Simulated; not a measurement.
# B: the host for defect calculations

Aim: the runs on the perfect crystal B that a defect calculation needs first.

Calculated with an electronic-structure code; plane-wave PAW DFT, LDA; single point of the defect-free supercell, in the first sound run; inputs show where later runs differ.

### Step 1. The structure

The cell holds 96 atoms: 96 B. Cell: a = 9.976 Å, b = 9.976 Å, c = 9.976 Å, α = 58.1°, β = 58.1°, γ = 58.1°.

### Step 2. Defect free supercell on its symmetric sites

This cell, the one that will hold the defects, is built from the relaxed host. It is run at the k-points of the defect runs; forces that show here come from the change of settings, chiefly the coarser sampling.

Contents of pristine.point/input.yaml:

```yaml
crystal:
  lattice:
    - [4.8408854939, 2.794886543, 8.26279513]
    - [-4.8408854939, 2.794886543, 8.26279513]
    - [0.0, -5.589773086, 8.26279513]
  atoms:
    - { symbol: B, position: [0.0052354594, 0.327151898, 0.0052354594] }
    - { symbol: B, position: [0.0052354594, 0.0052354594, 0.327151898] }
    - { symbol: B, position: [0.327151898, 0.0052354594, 0.0052354594] }
    - { symbol: B, position: [0.172848102, 0.4947645406, 0.4947645406] }
    - { symbol: B, position: [0.4947645406, 0.172848102, 0.4947645406] }
    - { symbol: B, position: [0.4947645406, 0.4947645406, 0.172848102] }
    - { symbol: B, position: [0.1107398492, 0.314991384, 0.1107398492] }
    - { symbol: B, position: [0.1107398492, 0.1107398492, 0.314991384] }
    - { symbol: B, position: [0.314991384, 0.1107398492, 0.1107398492] }
    - { symbol: B, position: [0.185008616, 0.3892601508, 0.3892601508] }
    - { symbol: B, position: [0.3892601508, 0.185008616, 0.3892601508] }
    - { symbol: B, position: [0.3892601508, 0.3892601508, 0.185008616] }
    - { symbol: B, position: [0.0052354594, 0.327151898, 0.5052354594] }
    - { symbol: B, position: [0.0052354594, 0.0052354594, 0.827151898] }
    - { symbol: B, position: [0.327151898, 0.0052354594, 0.5052354594] }
    - { symbol: B, position: [0.172848102, 0.4947645406, 0.9947645406] }
    - { symbol: B, position: [0.4947645406, 0.172848102, 0.9947645406] }
    - { symbol: B, position: [0.4947645406, 0.4947645406, 0.672848102] }
    - { symbol: B, position: [0.1107398492, 0.314991384, 0.6107398492] }
    - { symbol: B, position: [0.1107398492, 0.1107398492, 0.814991384] }
    - { symbol: B, position: [0.314991384, 0.1107398492, 0.6107398492] }
    - { symbol: B, position: [0.185008616, 0.3892601508, 0.8892601508] }
    - { symbol: B, position: [0.3892601508, 0.185008616, 0.8892601508] }
    - { symbol: B, position: [0.3892601508, 0.3892601508, 0.685008616] }
    - { symbol: B, position: [0.0052354594, 0.827151898, 0.0052354594] }
    - { symbol: B, position: [0.0052354594, 0.5052354594, 0.327151898] }
    - { symbol: B, position: [0.327151898, 0.5052354594, 0.0052354594] }
    - { symbol: B, position: [0.172848102, 0.9947645406, 0.4947645406] }
    - { symbol: B, position: [0.4947645406, 0.672848102, 0.4947645406] }
    - { symbol: B, position: [0.4947645406, 0.9947645406, 0.172848102] }
[... 60 atom lines left out ...]
    - { symbol: B, position: [0.6107398492, 0.814991384, 0.6107398492] }
    - { symbol: B, position: [0.6107398492, 0.6107398492, 0.814991384] }
    - { symbol: B, position: [0.814991384, 0.6107398492, 0.6107398492] }
    - { symbol: B, position: [0.685008616, 0.8892601508, 0.8892601508] }
    - { symbol: B, position: [0.8892601508, 0.685008616, 0.8892601508] }
    - { symbol: B, position: [0.8892601508, 0.8892601508, 0.685008616] }
basis:
  ecutwfc: 420
  xc_grid: 2
hamiltonian:
  xc: lda
kpoints:
  mp_grid: { grid: [1, 1, 1], shift: [0.25, 0.25, 0.25] }
scf:
  occupations: { method: fermi_dirac, width: 0.01 }
  max_iter: 80
output:
  forces: true
```

Launch:

```bash
> dft run input.yaml --threads 4 --pin off --max-ram 15073MiB --backend cpu --events-out ev --progress --plain --runs-dir out
```

Numbers of over 12 decimals in the logs are rounded to 6 here.

The program printed:

```text
Engine: dft, aarch64-unknown-linux-gnu
Pseudopotentials: kind: paw
Pseudopotential: B, paw, valence charge 3, recommended cutoff 420 eV (normal), B.paw
Functional definition: SPW92
  exchange = slater_x
  correlation = pw_c
Crystal: 96 atoms, lattice volume = 670.760 Å³
Basis set: ecut = 420 eV, 13155 PW (Γ), exchange–correlation on 144×144×144 points (8 copies of the dense FFT grid, shifted against one another)
Bands: 240, of which v1, the nominal top of the filled ones, is band 144 counted from 1 (143 counted from 0)
Symmetry: 96 space group operations
Space group: R-3m (ITA 166), of the structure as read, at distance tolerance 8.8e-5 Å
k-points: 1
Non-local potential: B, projectors of the file, l = 0: 2, l = 1: 2, l = 2: 1
PAW form: soft (Blöchl's): semilocal exchange-correlation on the pseudo side does not see the compensation charge
PAW frozen core: B, regenerated for the run's functional, and the local potential with it (the file was generated under x = pbe(κ = 0.804, μ = 0.219515), c = pbe(β = 0.066725))
PAW one-centre angular grid: B, 110 points (default); XC on 64 Gauss nodes
Initial density: superposition of atomic densities (neutral atoms: chi_scale 0, normalization atom), corrected by the library's trained network
Initial wavefunctions: pseudopotential atomic-orbital guess
Functional: x = slater, c = lda
SCF iter   1: F=—  HF=-14377.610725 eV  |F-HF|=—  |Δ(HF+E_count)|=         —  Δρ=9.06e-3  dr2=4.31e-1  ethr=1.77e-3  ⟨swp⟩=7.0  Hψ=986  notcnv=0  defer=77
preconditioner: auto → Resta (q_TF=auto, 2.370 Å⁻¹)  ε∞=4.7  [insulator: Δε(μ)=1.558 eV  Ē_g=12.618 eV  σ=0.010 eV  W_gap=1.00  n_scr=156 (ndim 8)  ℏωp=24.3 eV  f_vac=0.000  D(μ)=0.00/eV (n_scr^D=0)  ε∞_Penn≈4.7]
SCF iter   2: F=—  HF=-14377.468506 eV  |F-HF|=—  |Δ(HF+E_count)|=   1.42e-1  Δρ=4.88e-3  dr2=1.24e-1  ethr=1.50e-4  ⟨swp⟩=2.0  Hψ=284  notcnv=0  defer=88
SCF iter   3: F=—  HF=-14377.418636 eV  |F-HF|=—  |Δ(HF+E_count)|=   4.99e-2  Δρ=4.04e-4  dr2=7.57e-4  ethr=4.29e-5  ⟨swp⟩=2.0  Hψ=290  notcnv=0  defer=14
automatic band count: iteration 3 solves 166 bands in place of 240: the levels show a gap, and the empty bands left out lie too high to hold charge; the band table lists the bands solved (type scf.n_extra_bands for more)
SCF iter   4: F=—  HF=-14377.418527 eV  |F-HF|=—  |Δ(HF+E_count)|=   1.08e-4  Δρ=1.19e-4  dr2=7.25e-5  ethr=2.63e-7  ⟨swp⟩=2.0  Hψ=262  notcnv=0  defer=14
SCF iter   5: F=—  HF=-14377.418731 eV  |F-HF|=—  |Δ(HF+E_count)|=   2.03e-4  Δρ=1.49e-5  dr2=1.89e-6  ethr=2.52e-8  ⟨swp⟩=2.0  Hψ=264  notcnv=0  defer=14
SCF iter   6: F=-14377.418731 eV  HF=-14377.418731 eV  |F-HF|=1.17e-8  |Δ(HF+E_count)|=   3.22e-7  Δρ=2.70e-6  dr2=6.73e-8  ethr=2.33e-10  ⟨swp⟩=4.0  Hψ=527  notcnv=0
SCF 1 converged in 6 iterations: F = -14377.418731 eV  dr2 = 6.73e-8
  greatest PAW one-centre occupation: 0.551 electrons in one spin orbital (limit 2), on the B atom at site 89 (counted from 0), in its partial waves of l = 0
SCF converged after 6 iterations
Free energy (F): -14377.418731 eV
Harris-Foulkes:  -14377.418731 eV  (|F-HF|=1.17e-8)
Internal energy: -14377.418731 eV  (E = F + TS)
E sigma→0 (E₀):  -14377.418731 eV
Fermi energy:    9.987662 eV
--- Per-component energies (eV) ---
  E_band       = 788.824123
  E_kinetic    = 4890.643886
  E_local      = -2985.357763  (includes V_loc(G=0)·N_el)
  E_nonlocal   = 1146.540762
  E_hartree    = 883.890530
  E_xc         = -3124.699866
  E_vxc        = -3723.553738  (∫ρ·V_xc dr)
  E_paw        = -6975.421971  (= ΣΔE_a)
  E_vpaw       = -307.223689  (= ΣTr[D̂ρ^β])
  E_aug_tail   = -0.000320  (compensation charges beyond the density's cutoff)
  E_ewald      = -8217.414082
  E_core_change = 4.400092  (= ΣΔE_core)
  E_smearing   = -0.000000  (= −TS)
  E_closure    = 0.000000  (closes the sum)
  Σ components = -14377.418731   (vs F -14377.418731, Δ=0.00e0)
--- Forces (eV/Å), atoms counted from 1 ---
  atom   1  B      0.17532475    -0.10122379     0.08036318
  atom   2  B     -0.00000000     0.20244759     0.08036318
  atom   3  B     -0.17532475    -0.10122379     0.08036318
  atom   4  B      0.17532475     0.10122379    -0.08036318
  atom   5  B     -0.17532475     0.10122379    -0.08036318
  atom   6  B      0.00000000    -0.20244759    -0.08036318
  atom   7  B     -0.16631781     0.09602363    -0.02787434
  atom   8  B     -0.00000000    -0.19204726    -0.02787434
  atom   9  B      0.16631781     0.09602363    -0.02787434
  atom  10  B     -0.16631781    -0.09602363     0.02787434
  atom  11  B      0.16631781    -0.09602363     0.02787434
  atom  12  B     -0.00000000     0.19204726     0.02787434
  atom  13  B      0.17532475    -0.10122379     0.08036318
  atom  14  B      0.00000000     0.20244759     0.08036318
  atom  15  B     -0.17532475    -0.10122379     0.08036318
  atom  16  B      0.17532475     0.10122379    -0.08036318
  atom  17  B     -0.17532475     0.10122379    -0.08036318
  atom  18  B      0.00000000    -0.20244759    -0.08036318
  atom  19  B     -0.16631781     0.09602363    -0.02787434
  atom  20  B      0.00000000    -0.19204726    -0.02787434
  atom  21  B      0.16631781     0.09602363    -0.02787434
  atom  22  B     -0.16631781    -0.09602363     0.02787434
  atom  23  B      0.16631781    -0.09602363     0.02787434
  atom  24  B     -0.00000000     0.19204726     0.02787434
  atom  25  B      0.17532475    -0.10122379     0.08036318
  atom  26  B      0.00000000     0.20244759     0.08036318
  atom  27  B     -0.17532475    -0.10122379     0.08036318
  atom  28  B      0.17532475     0.10122379    -0.08036318
  atom  29  B     -0.17532475     0.10122379    -0.08036318
  atom  30  B     -0.00000000    -0.20244759    -0.08036318
  atom  31  B     -0.16631781     0.09602363    -0.02787434
  atom  32  B     -0.00000000    -0.19204726    -0.02787434
  atom  33  B      0.16631781     0.09602363    -0.02787434
  atom  34  B     -0.16631781    -0.09602363     0.02787434
  atom  35  B      0.16631781    -0.09602363     0.02787434
  atom  36  B     -0.00000000     0.19204726     0.02787434
  atom  37  B      0.17532475    -0.10122379     0.08036318
  atom  38  B      0.00000000     0.20244759     0.08036318
  atom  39  B     -0.17532475    -0.10122379     0.08036318
  atom  40  B      0.17532475     0.10122379    -0.08036318
  atom  41  B     -0.17532475     0.10122379    -0.08036318
  atom  42  B      0.00000000    -0.20244759    -0.08036318
  atom  43  B     -0.16631781     0.09602363    -0.02787434
  atom  44  B     -0.00000000    -0.19204726    -0.02787434
  atom  45  B      0.16631781     0.09602363    -0.02787434
  atom  46  B     -0.16631781    -0.09602363     0.02787434
  atom  47  B      0.16631781    -0.09602363     0.02787434
  atom  48  B     -0.00000000     0.19204726     0.02787434
  atom  49  B      0.17532475    -0.10122379     0.08036318
  atom  50  B     -0.00000000     0.20244759     0.08036318
  atom  51  B     -0.17532475    -0.10122379     0.08036318
  atom  52  B      0.17532475     0.10122379    -0.08036318
  atom  53  B     -0.17532475     0.10122379    -0.08036318
  atom  54  B      0.00000000    -0.20244759    -0.08036318
  atom  55  B     -0.16631781     0.09602363    -0.02787434
  atom  56  B      0.00000000    -0.19204726    -0.02787434
  atom  57  B      0.16631781     0.09602363    -0.02787434
  atom  58  B     -0.16631781    -0.09602363     0.02787434
  atom  59  B      0.16631781    -0.09602363     0.02787434
  atom  60  B     -0.00000000     0.19204726     0.02787434
  atom  61  B      0.17532475    -0.10122379     0.08036318
  atom  62  B     -0.00000000     0.20244759     0.08036318
  atom  63  B     -0.17532475    -0.10122379     0.08036318
  atom  64  B      0.17532475     0.10122379    -0.08036318
  atom  65  B     -0.17532475     0.10122379    -0.08036318
  atom  66  B      0.00000000    -0.20244759    -0.08036318
  atom  67  B     -0.16631781     0.09602363    -0.02787434
  atom  68  B      0.00000000    -0.19204726    -0.02787434
  atom  69  B      0.16631781     0.09602363    -0.02787434
  atom  70  B     -0.16631781    -0.09602363     0.02787434
  atom  71  B      0.16631781    -0.09602363     0.02787434
  atom  72  B     -0.00000000     0.19204726     0.02787434
  atom  73  B      0.17532475    -0.10122379     0.08036318
  atom  74  B      0.00000000     0.20244759     0.08036318
  atom  75  B     -0.17532475    -0.10122379     0.08036318
  atom  76  B      0.17532475     0.10122379    -0.08036318
  atom  77  B     -0.17532475     0.10122379    -0.08036318
  atom  78  B      0.00000000    -0.20244759    -0.08036318
  atom  79  B     -0.16631781     0.09602363    -0.02787434
  atom  80  B     -0.00000000    -0.19204726    -0.02787434
  atom  81  B      0.16631781     0.09602363    -0.02787434
  atom  82  B     -0.16631781    -0.09602363     0.02787434
  atom  83  B      0.16631781    -0.09602363     0.02787434
  atom  84  B     -0.00000000     0.19204726     0.02787434
  atom  85  B      0.17532475    -0.10122379     0.08036318
  atom  86  B     -0.00000000     0.20244759     0.08036318
  atom  87  B     -0.17532475    -0.10122379     0.08036318
  atom  88  B      0.17532475     0.10122379    -0.08036318
  atom  89  B     -0.17532475     0.10122379    -0.08036318
  atom  90  B      0.00000000    -0.20244759    -0.08036318
  atom  91  B     -0.16631781     0.09602363    -0.02787434
  atom  92  B     -0.00000000    -0.19204726    -0.02787434
  atom  93  B      0.16631781     0.09602363    -0.02787434
  atom  94  B     -0.16631781    -0.09602363     0.02787434
  atom  95  B      0.16631781    -0.09602363     0.02787434
  atom  96  B      0.00000000     0.19204726     0.02787434
  max |Σ_I F_I| component: 1.28e-15 eV/Å
```

Elapsed: 7.2 s, on 4 threads of Arm Neoverse V1, shared host; peak memory 1.3 GiB; 24 s of CPU time.

Force (size) by element, in eV/Å:

| element | atoms | mean | spread (r.m.s.) | least | largest |
| --- | --- | --- | --- | --- | --- |
| B | 96 | 0.206 | 0.012 | 0.194 | 0.218 |

The atoms with the largest values:

| atom | x, y, z (Å) | force (eV/Å) |
| --- | --- | --- |
| B86 | 0.00, -1.80, 15.18 | 0.000, 0.202, 0.080 |
| B2 | 0.00, -1.80, 2.79 | 0.000, 0.202, 0.080 |
| B26 | -2.42, -0.40, 6.92 | 0.000, 0.202, 0.080 |
| B14 | 0.00, -4.59, 6.92 | 0.000, 0.202, 0.080 |
| B50 | 2.42, -0.40, 6.92 | 0.000, 0.202, 0.080 |
| B62 | 2.42, -3.20, 11.05 | 0.000, 0.202, 0.080 |
| B74 | 0.00, 1.00, 11.05 | 0.000, 0.202, 0.080 |
| B38 | -2.42, -3.20, 11.05 | 0.000, 0.202, 0.080 |

Forces of up to 0.22 eV/Å remain, so this geometry is not at rest at this level.

(Part 1 of 2 ends here.)

[Logs are printed without paths, hosts, clocks, repeated set-up lines and the standing remarks that a program may print on its own settings, such as how far it seeks lower states.]

[Hosts, paths, dates, database ids (printed as entryN), source tags and the programs' standing remarks are cut or masked in the printed files.]

[Runs of the host that timed out are not shown.]

[For some hosts the program warned that the k-mesh of the response run may be too coarse for force constants and the static dielectric constant; such warnings are not always shown.]
